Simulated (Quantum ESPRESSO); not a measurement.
# GaP (F-43m): what a setting does to the phonons, part 2 of 3

Aim: how the phonons of GaP (F-43m) move with one setting, and at what cost.

Quantum ESPRESSO 7.5; DFT LDA, scalar-relativistic, plane waves, PseudoDojo norm-conserving pseudopotentials.

So far, gap on the k-mesh (eV): step 2 (a probe with smearing) 1.50; step 3 (relaxation) 1.44. The relaxed cell has a = 5.387 Å (conventional setting).

### Step 5. Zone-centre response

At q = 0 one unit cell holds all displacements; symmetry groups them into irreducible representations that are solved one by one. The response to a field gives ε∞ and the Born charges, which polar modes need.

The input, ph.in:

```
phonons
&inputph
   prefix = 'x'
   outdir = './tmp'
   fildyn = 'g.dyn'
   tr2_ph = 1.0d-18
   epsil = .true.
/
0.000000000000 0.000000000000 0.000000000000
```

The run is started by

```sh
OMP_NUM_THREADS=1 mpirun -n 4 ph.x -nk 4 -in ph.in > ph.out
```

The log of the run:

```text
[banners, grids, parts of the stress and lines that vanish by symmetry left out]
[banner, memory and clock lines left out]
Program PHONON v.7.5

     ./tmp/x.save/

     IMPORTANT: XC functional enforced from input :
     Exchange-correlation= PW
                           (   1   4   0   0   0   0   0)
     Any further DFT definition will be discarded
     Please, verify this is what you really want

     G-vector sticks info

     Reading collected, re-writing distributed wavefunctions in ./tmp/

     Number and degeneracy of irreps per q-point
       N         xq(1)         xq(2)         xq(3)   N irreps
       1   0.000000000   0.000000000   0.000000000       2
        3   3

     Calculation of q =    0.0000000   0.0000000   0.0000000

     phonons

     bravais-lattice index     =            2
     lattice parameter (alat)  =      10.1808  a.u.
     unit-cell volume          =     263.8088 (a.u.)^3
     number of atoms/cell      =            2
     number of atomic types    =            2
     kinetic-energy cut-off    =      80.0000  Ry
     charge density cut-off    =     320.0000  Ry
     convergence threshold     =      1.0E-18
     beta                      =       0.7000
     number of iterations used =            4
     Exchange-correlation= PW
                           (   1   4   0   0   0   0   0)

     celldm(1)=   10.18083  celldm(2)=    0.00000  celldm(3)=    0.00000
     celldm(4)=    0.00000  celldm(5)=    0.00000  celldm(6)=    0.00000

     crystal axes: (cart. coord. in units of alat)
               a(1) = ( -0.5000  0.0000  0.5000 )
               a(2) = (  0.0000  0.5000  0.5000 )
               a(3) = ( -0.5000  0.5000  0.0000 )

     reciprocal axes: (cart. coord. in units 2 pi/alat)
               b(1) = ( -1.0000 -1.0000  1.0000 )
               b(2) = (  1.0000  1.0000  1.0000 )
               b(3) = ( -1.0000  1.0000 -1.0000 )

     Atoms inside the unit cell:

     Cartesian axes

     site n.  atom      mass           positions (alat units)
        1  Ga     69.7230   tau(    1) = (    0.00000    0.00000    0.00000  )
        2  P      30.9738   tau(    2) = (   -0.25000    0.25000    0.25000  )

     Computing dynamical matrix for
                    q = (   0.0000000   0.0000000   0.0000000 )

     25 Sym.Ops. (with q -> -q+G )

     G cutoff =  840.1491  (  25605 G-vectors)     FFT grid: ( 45, 45, 45)
     number of k points=    29
                       cart. coord. in units 2pi/alat
        k(    1) = (   0.0000000   0.0000000   0.0000000), wk =   0.0039062
        k(    2) = (  -0.1250000   0.1250000  -0.1250000), wk =   0.0312500
        k(    3) = (  -0.2500000   0.2500000  -0.2500000), wk =   0.0312500
        [... further k-points left out ...]

     PseudoPot. # 1 for Ga read from file:
     ./pseudo/Ga.upf
     Pseudo is Norm-conserving + core correction, Zval = 13.0
     Using radial grid of 1858 points,  6 beta functions with:
                l(1) =   0
                l(2) =   0
                l(3) =   1
                l(4) =   1
                l(5) =   2
                l(6) =   2

     PseudoPot. # 2 for P  read from file:
     ./pseudo/P.upf
     Pseudo is Norm-conserving + core correction, Zval =  5.0
     Using radial grid of 1298 points,  6 beta functions with:
                l(1) =   0
                l(2) =   0
                l(3) =   1
                l(4) =   1
                l(5) =   2
                l(6) =   2

     Mode symmetry, T_d (-43m)  point group:

     Electric field:
     Dielectric constant
     Born effective charges as d Force / d E

     Atomic displacements:
     There are    2 irreducible representations

     Representation     1      3 modes -  To be done

     Representation     2      3 modes -  To be done

     Alpha used in Ewald sum =   2.8000

     Electric Fields Calculation

      iter #   1   av.it.:   8.6
      thresh= 1.000E-02 alpha_mix =  0.700 |ddv_scf|^2 =  8.080E-08

      iter #   2   av.it.:  16.6
      thresh= 2.843E-05 alpha_mix =  0.700 |ddv_scf|^2 =  5.937E-09

      iter #   3   av.it.:  16.4
      thresh= 7.705E-06 alpha_mix =  0.700 |ddv_scf|^2 =  5.089E-11

      iter #   4   av.it.:  17.4
      thresh= 7.133E-07 alpha_mix =  0.700 |ddv_scf|^2 =  4.513E-12

      iter #   5   av.it.:  17.1
      thresh= 2.124E-07 alpha_mix =  0.700 |ddv_scf|^2 =  1.497E-13

      iter #   6   av.it.:  15.8
      thresh= 3.869E-08 alpha_mix =  0.700 |ddv_scf|^2 =  2.798E-15

      iter #   7   av.it.:  16.7
      thresh= 5.289E-09 alpha_mix =  0.700 |ddv_scf|^2 =  7.628E-17

      iter #   8   av.it.:  17.4
      thresh= 8.734E-10 alpha_mix =  0.700 |ddv_scf|^2 =  9.061E-20

     End of electric fields calculation

          Dielectric constant in cartesian axis

          (      11.587912898       0.000000000       0.000000000 )
          (      -0.000000000      11.587912898       0.000000000 )
          (       0.000000000      -0.000000000      11.587912898 )

          Effective charges (d Force / dE) in cartesian axis without acoustic sum rule applied (asr)

           atom    1  Ga    Mean Z*:        2.04106
      Ex  (        2.04106        0.00000        0.00000 )
      Ey  (        0.00000        2.04106       -0.00000 )
      Ez  (        0.00000       -0.00000        2.04106 )
           atom    2  P     Mean Z*:       -2.16062
      Ex  (       -2.16062        0.00000       -0.00000 )
      Ey  (        0.00000       -2.16062       -0.00000 )
      Ez  (        0.00000       -0.00000       -2.16062 )

          Effective charges Sum: Mean:       -0.11956
             -0.11956        0.00000        0.00000
              0.00000       -0.11956       -0.00000
              0.00000       -0.00000       -0.11956

          Effective charges (d Force / dE) in cartesian axis with asr applied:
           atom    1  Ga    Mean Z*:        2.10084
      E*x (        2.10084       -0.00000        0.00000 )
      E*y (       -0.00000        2.10084       -0.00000 )
      E*z (        0.00000       -0.00000        2.10084 )
           atom    2  P     Mean Z*:       -2.10084
      E*x (       -2.10084        0.00000       -0.00000 )
      E*y (        0.00000       -2.10084        0.00000 )
      E*z (        0.00000        0.00000       -2.10084 )

     Representation #   1 modes #   1   2   3

     Self-consistent Calculation

      iter #   1   av.it.:   7.8
      thresh= 1.000E-02 alpha_mix =  0.700 |ddv_scf|^2 =  4.599E-08

      iter #   2   av.it.:  16.7
      thresh= 2.144E-05 alpha_mix =  0.700 |ddv_scf|^2 =  3.745E-09

      iter #   3   av.it.:  16.7
      thresh= 6.119E-06 alpha_mix =  0.700 |ddv_scf|^2 =  6.049E-11

      iter #   4   av.it.:  17.3
      thresh= 7.778E-07 alpha_mix =  0.700 |ddv_scf|^2 =  6.731E-12

      iter #   5   av.it.:  17.2
      thresh= 2.594E-07 alpha_mix =  0.700 |ddv_scf|^2 =  2.456E-14

      iter #   6   av.it.:  16.8
      thresh= 1.567E-08 alpha_mix =  0.700 |ddv_scf|^2 =  1.746E-16

[...]
End of self-consistent calculation

     Convergence has been achieved

     Representation #   2 modes #   4   5   6

     Self-consistent Calculation

[...]
iter #   3   av.it.:  17.6
      thresh= 8.680E-05 alpha_mix =  0.700 |ddv_scf|^2 =  6.711E-10

      iter #   4   av.it.:  17.6
      thresh= 2.591E-06 alpha_mix =  0.700 |ddv_scf|^2 =  1.531E-11

      iter #   5   av.it.:  17.2
      thresh= 3.913E-07 alpha_mix =  0.700 |ddv_scf|^2 =  2.002E-13

      iter #   6   av.it.:  17.1
      thresh= 4.474E-08 alpha_mix =  0.700 |ddv_scf|^2 =  5.033E-15

      iter #   7   av.it.:  16.6
      thresh= 7.095E-09 alpha_mix =  0.700 |ddv_scf|^2 =  1.633E-16

      iter #   8   av.it.:  17.3
      thresh= 1.278E-09 alpha_mix =  0.700 |ddv_scf|^2 =  2.731E-18

      iter #   9   av.it.:  17.0
      thresh= 1.653E-10 alpha_mix =  0.700 |ddv_scf|^2 =  5.258E-20

     End of self-consistent calculation

     Convergence has been achieved

     Number of q in the star =    1
     List of q in the star:
          1   0.000000000   0.000000000   0.000000000

          Dielectric constant in cartesian axis

          (      11.587912898       0.000000000       0.000000000 )
          (      -0.000000000      11.587912898       0.000000000 )
          (       0.000000000      -0.000000000      11.587912898 )

          Effective charges (d Force / dE) in cartesian axis without acoustic sum rule applied (asr)

           atom    1  Ga    Mean Z*:        2.04106
      Ex  (        2.04106        0.00000        0.00000 )
      Ey  (        0.00000        2.04106       -0.00000 )
      Ez  (        0.00000       -0.00000        2.04106 )
           atom    2  P     Mean Z*:       -2.16062
      Ex  (       -2.16062        0.00000       -0.00000 )
      Ey  (        0.00000       -2.16062       -0.00000 )
      Ez  (        0.00000       -0.00000       -2.16062 )

          Effective charges Sum: Mean:       -0.11956
             -0.11956        0.00000        0.00000
              0.00000       -0.11956       -0.00000
              0.00000       -0.00000       -0.11956

          Effective charges (d Force / dE) in cartesian axis with asr applied:
           atom    1  Ga    Mean Z*:        2.10084
      E*x (        2.10084       -0.00000        0.00000 )
      E*y (       -0.00000        2.10084       -0.00000 )
      E*z (        0.00000       -0.00000        2.10084 )
           atom    2  P     Mean Z*:       -2.10084
      E*x (       -2.10084        0.00000       -0.00000 )
      E*y (        0.00000       -2.10084        0.00000 )
      E*z (        0.00000        0.00000       -2.10084 )

     Diagonalizing the dynamical matrix

     q = (    0.000000000   0.000000000   0.000000000 )

 **************************************************************************
     freq (    1) =       0.088613 [THz] =       2.955814 [cm-1]
     freq (    2) =       0.088613 [THz] =       2.955814 [cm-1]
     freq (    3) =       0.088613 [THz] =       2.955814 [cm-1]
     freq (    4) =      10.949886 [THz] =     365.248892 [cm-1]
     freq (    5) =      10.949886 [THz] =     365.248892 [cm-1]
     freq (    6) =      10.949886 [THz] =     365.248892 [cm-1]
 **************************************************************************

     Mode symmetry, T_d (-43m)  point group:

     freq (   1-   3) =          3.0  [cm-1]   --> T_2  G_15 P_4   I+R
     freq (   4-   6) =        365.2  [cm-1]   --> T_2  G_15 P_4   I+R
```

The job ended after 2.2 min (4 MPI ranks of Intel Xeon Platinum 8488C (Sapphire Rapids), shared host; 8.7 min of CPU time).

This step gave:

```yaml
miss_of_the_charge_sum_rule: 0.1196 e
largest_acoustic_frequency_at_the_zone_centre_before_the_sum_rule: 2.96 cm⁻¹
highest_optical_zone_centre_mode_no_lo_to_term: 365.2 cm⁻¹
lowest_optical_zone_centre_mode: 365.2 cm⁻¹
mean_high_frequency_dielectric_constant: 11.59
largest_born_charge_in_size_third_of_the_trace: 2.161 e
```

Born charge (rows field, columns displacement), before the sum rule (e), principal values of the symmetric part by kind of site:

```csv
atom,atoms with these values,low,middle,high,mean
Ga1,1,2.04,2.04,2.04,2.04
P2,1,-2.16,-2.16,-2.16,-2.16
```

In full for Ga1:

```
2.04 0.00 0.00
0.00 2.04 0.00
0.00 0.00 2.04
```

High-frequency dielectric tensor:

```
11.59  0.00  0.00
 0.00 11.59  0.00
 0.00  0.00 11.59
```

The acoustic modes at Γ come out as far as 3.0 cm⁻¹ from zero, where they should vanish, a small numerical error; the Born charges miss their sum rule by 0.12 e, too much: mesh or cutoff is short for the field response.

### Step 6. Zone-centre analysis

A rigid shift of the crystal must cost nothing, but grids and finite bases break this; the acoustic sum rule is imposed before the matrix is diagonalised again. With Born charges the intensities follow, and the static dielectric tensor.

The input, dynmat.in:

```
&input
   fildyn = 'g.dyn'
   asr = 'simple'
   fileig = 'dynmat.eig'
   lperm = .true.
/
```

The run is started by

```sh
dynmat.x -in dynmat.in > dynmat.out
```

The log of the run:

```text
[banner, memory and clock lines left out]
Program DYNMAT v.7.5

     Reading Dynamical Matrix from file g.dyn
     ...Force constants read
     ...epsilon and Z* read
     A direction for q was not specified:TO-LO splitting will be absent

     Polarizability (A^3 units)
     multiply by 0.220784 for Clausius-Mossotti correction
        32.937689   -0.000000    0.000000
         0.000000   32.937689   -0.000000
         0.000000    0.000000   32.937689

     IR activities are in (D/A)^2/amu units

# mode   [cm-1]    [THz]      IR
    1      0.00    0.0000    0.0000
    2      0.00    0.0000    0.0000
    3      0.00    0.0000    0.0000
    4    365.24   10.9497    4.7479
    5    365.24   10.9497    4.7479
    6    365.24   10.9497    4.7479

Electronic dielectric permittivity tensor (relative, adimensional)
        11.587913   -0.000000    0.000000
         0.000000   11.587913   -0.000000
         0.000000    0.000000   11.587913

 ... with zone-center polar mode contributions
        13.529670    0.000000    0.000000
         0.000000   13.529670    0.000000
         0.000000    0.000000   13.529670
```

It took 0.63 s on 1 thread.

Numbers from this step:

```
mean static dielectric constant : 13.53
```

Unit eigenvectors of the mass-weighted matrix after the sum rule; no LO-TO term. The modes at Γ (shares of kinetic energy by element, %):

```csv
mode,frequency (cm⁻¹),symmetry,Ga %,P %
1,0.0,acoustic,69,31
2,0.0,acoustic,69,31
3,0.0,acoustic,69,31
4,365.2,T2,31,69
5,365.2,T2,31,69
6,365.2,T2,31,69
```

Displacements in mode 5 (365.2 cm⁻¹), the largest set to 1:
```
Ga1  0.00  0.00 -0.44
P2   0.00  0.00  1.00
```

Degenerate modes summed, no LO-TO term. Infrared lines, with heights relative to the strongest:

```csv
position (cm⁻¹),lines merged,label,"IR intensity, relative"
365,3,T2,100
```

Static dielectric tensor (ions relaxed, fixed cell):

```
13.53  0.00  0.00
 0.00 13.53  0.00
 0.00  0.00 13.53
```

The rule moves no optical mode by more than 0.1 cm⁻¹.

### Step 7. Modes along a direction of q (1 0 0)

A longitudinal polar mode sets up a macroscopic field that stiffens it; the term hangs on the direction from which q goes to zero.

The input, dynmat.in:

```
&input
   fildyn = 'g.dyn'
   asr = 'simple'
   fileig = 'dynmat.eig'
   q(1) = 1.0
   q(2) = 0.0
   q(3) = 0.0
/
```

The run is started by

```sh
dynmat.x -in dynmat.in > dynmat.out
```

The log of the run:

```text
[banner, memory and clock lines left out]
Program DYNMAT v.7.5

     Reading Dynamical Matrix from file g.dyn
     ...Force constants read
     ...epsilon and Z* read

     Polarizability (A^3 units)
     multiply by 0.220784 for Clausius-Mossotti correction
        32.937689   -0.000000    0.000000
         0.000000   32.937689   -0.000000
         0.000000    0.000000   32.937689

     IR activities are in (D/A)^2/amu units

# mode   [cm-1]    [THz]      IR
    1      0.00    0.0000    0.0000
    2      0.00    0.0000    0.0000
    3      0.00    0.0000    0.0000
    4    365.24   10.9497    4.7479
    5    365.24   10.9497    4.7479
    6    394.66   11.8316    4.7479
```

Run time: 0.62 s. Hardware: 1 thread.

This step gave:

```yaml
highest_mode_moved_by_the_lo_to_term: 394.7 cm⁻¹
```

Zone-centre frequencies as printed; negative means imaginary. Modes:

```csv
mode,frequency (cm⁻¹)
1,0
2,0
3,0
4,365.2
5,365.2
6,394.7
```

The field moves one mode, from 365 to 395 cm⁻¹; the others stay.

### Step 8. Self-consistent run for the response, k mesh 2×2×2

The response is a sum over the zone, so the k mesh is scanned at a fixed cell.

The input, scf.in:

```
&control
   calculation = 'scf'
   prefix = 'x'
   outdir = './tmp'
   pseudo_dir = './pseudo'
   tprnfor = .true.
   tstress = .true.
/
&system
   ibrav = 2
   celldm(1) = 10.1808274
   nat = 2
   ntyp = 2
   ecutwfc = 80.0
   occupations = 'fixed'
   nbnd = 11
/
&electrons
   conv_thr = 1.0d-12
   mixing_beta = 0.7
   electron_maxstep = 100
/
ATOMIC_SPECIES
 Ga     69.7230  Ga.upf
 P      30.9738  P.upf
ATOMIC_POSITIONS crystal
 Ga     0.000000000   0.000000000   0.000000000
 P      0.250000000   0.250000000   0.250000000
K_POINTS automatic
 2 2 2 0 0 0
```

The run is started by

```sh
OMP_NUM_THREADS=1 mpirun -n 4 pw.x -nk 2 -in scf.in > scf.out
```

The log of the run:

```text
[banners, grids, parts of the stress and lines that vanish by symmetry left out]
[banner, memory and clock lines left out]
Program PWSCF v.7.5

[...]
kinetic-energy cutoff     =      80.0000  Ry
     charge density cutoff     =     320.0000  Ry
     scf convergence threshold =      1.0E-12
[...]
Exchange-correlation= SLA  PW   NOGX NOGC
                           (   1   4   0   0   0   0   0)
[...]
24 Sym. Ops. (no inversion) found
[...]
number of k points=     3
[...]
End of self-consistent calculation
[...]
highest occupied, lowest unoccupied level (ev):     8.1977    9.3400
!    total energy              =    -166.52325460 Ry
[...]
convergence has been achieved in  12 iterations
[...]
atom    1 type  1   force =     0.00000000    0.00000000    0.00000000
     atom    2 type  2   force =     0.00000000    0.00000000    0.00000000
     Total force =     0.000000     Total SCF correction =     0.000000
[...]
total   stress  (Ry/bohr**3)                   (kbar)     P=       72.76
[...]
XML data file, charge density, pseudopotentials, collected wavefunctions
```

Run time: 1.9 s. Hardware: 4 MPI ranks; 6.9 s of CPU time.

### Step 9. Zone-centre response, k mesh 2×2×2

It starts from a fresh copy of the ground state of step 8.

ph.in, as its differences from that of step 5:

```diff
@@ -4,3 +4,3 @@
    outdir = './tmp'
-   fildyn = 'g.dyn'
+   fildyn = 's.dyn'
    tr2_ph = 1.0d-18
```

The run is started by

```sh
OMP_NUM_THREADS=1 mpirun -n 4 ph.x -nk 2 -in ph.in > ph.out
```

The log of the run:

```text
[banners, grids, parts of the stress and lines that vanish by symmetry left out]
[banner, memory and clock lines left out]
Program PHONON v.7.5

[...]
Exchange-correlation= PW
                           (   1   4   0   0   0   0   0)
[...]
kinetic-energy cut-off    =      80.0000  Ry
     charge density cut-off    =     320.0000  Ry
     convergence threshold     =      1.0E-18
[...]
Exchange-correlation= PW
                           (   1   4   0   0   0   0   0)
[...]
q = (   0.0000000   0.0000000   0.0000000 )
     25 Sym.Ops. (with q -> -q+G )
     G cutoff =  840.1491  (  12802 G-vectors)     FFT grid: ( 45, 45, 45)
     number of k points=     3
[...]
Mode symmetry, T_d (-43m)  point group:
[...]
Dielectric constant
[...]
End of electric fields calculation
          Dielectric constant in cartesian axis
          (      63.991191602       0.000000000       0.000000000 )
[...]
Ey  (        0.00000        1.35154       -0.00000 )
      Ez  (       -0.00000       -0.00000        1.35154 )
           atom    2  P     Mean Z*:      -11.28717
      Ex  (      -11.28717       -0.00000       -0.00000 )
      Ey  (       -0.00000      -11.28717        0.00000 )
      Ez  (        0.00000        0.00000      -11.28717 )
          Effective charges Sum: Mean:       -9.93563
[...]
Effective charges (d Force / dE) in cartesian axis with asr applied:
           atom    1  Ga    Mean Z*:        6.31935
[...]
atom    2  P     Mean Z*:       -6.31935
[...]
q = (    0.000000000   0.000000000   0.000000000 )
[...]
freq (    1) =      -0.053836 [THz] =      -1.795761 [cm-1]
     freq (    2) =      -0.053836 [THz] =      -1.795761 [cm-1]
     freq (    3) =      -0.053836 [THz] =      -1.795761 [cm-1]
     freq (    4) =      11.437615 [THz] =     381.517755 [cm-1]
     freq (    5) =      11.437615 [THz] =     381.517755 [cm-1]
     freq (    6) =      11.437615 [THz] =     381.517755 [cm-1]
[...]
Mode symmetry, T_d (-43m)  point group:
     freq (   1-   3) =         -1.8  [cm-1]   --> T_2  G_15 P_4   I+R
     freq (   4-   6) =        381.5  [cm-1]   --> T_2  G_15 P_4   I+R
```

The job ended after 27 s (4 MPI ranks; 1.8 min of CPU time).

### Step 10. Ground state, k mesh 3×3×3

scf.in, as its differences from that of step 8:

```diff
@@ -29,2 +29,2 @@
 K_POINTS automatic
- 2 2 2 0 0 0
+ 3 3 3 0 0 0
```

The run is started by

```sh
OMP_NUM_THREADS=1 mpirun -n 4 pw.x -nk 4 -in scf.in > scf.out
```

The log of the run:

```text
[banners, grids, parts of the stress and lines that vanish by symmetry left out]
[banner, memory and clock lines left out]
Program PWSCF v.7.5

[...]
kinetic-energy cutoff     =      80.0000  Ry
     charge density cutoff     =     320.0000  Ry
     scf convergence threshold =      1.0E-12
[...]
Exchange-correlation= SLA  PW   NOGX NOGC
                           (   1   4   0   0   0   0   0)
[...]
24 Sym. Ops. (no inversion) found
[...]
number of k points=     4
[...]
End of self-consistent calculation
[...]
highest occupied, lowest unoccupied level (ev):     7.9517    9.4300
!    total energy              =    -166.65859897 Ry
[...]
convergence has been achieved in  11 iterations
[...]
atom    1 type  1   force =     0.00000000    0.00000000    0.00000000
     atom    2 type  2   force =     0.00000000    0.00000000    0.00000000
     Total force =     0.000000     Total SCF correction =     0.000000
[...]
total   stress  (Ry/bohr**3)                   (kbar)     P=       16.32
[...]
XML data file, charge density, pseudopotentials, collected wavefunctions
```

Run time: 1.9 s. Hardware: 4 MPI ranks; 6.7 s of CPU time.

[end of part 2 of 3]

[Host names and launcher messages were left out of these logs when they were recorded.]

[Logs are printed without paths, hosts, clocks, repeated set-up lines and the standing remarks that a program may print on its own settings, such as how far it seeks lower states.]

[Hosts, paths, dates, database ids (printed as entryN), source tags and the programs' standing remarks are cut or masked in the printed files.]
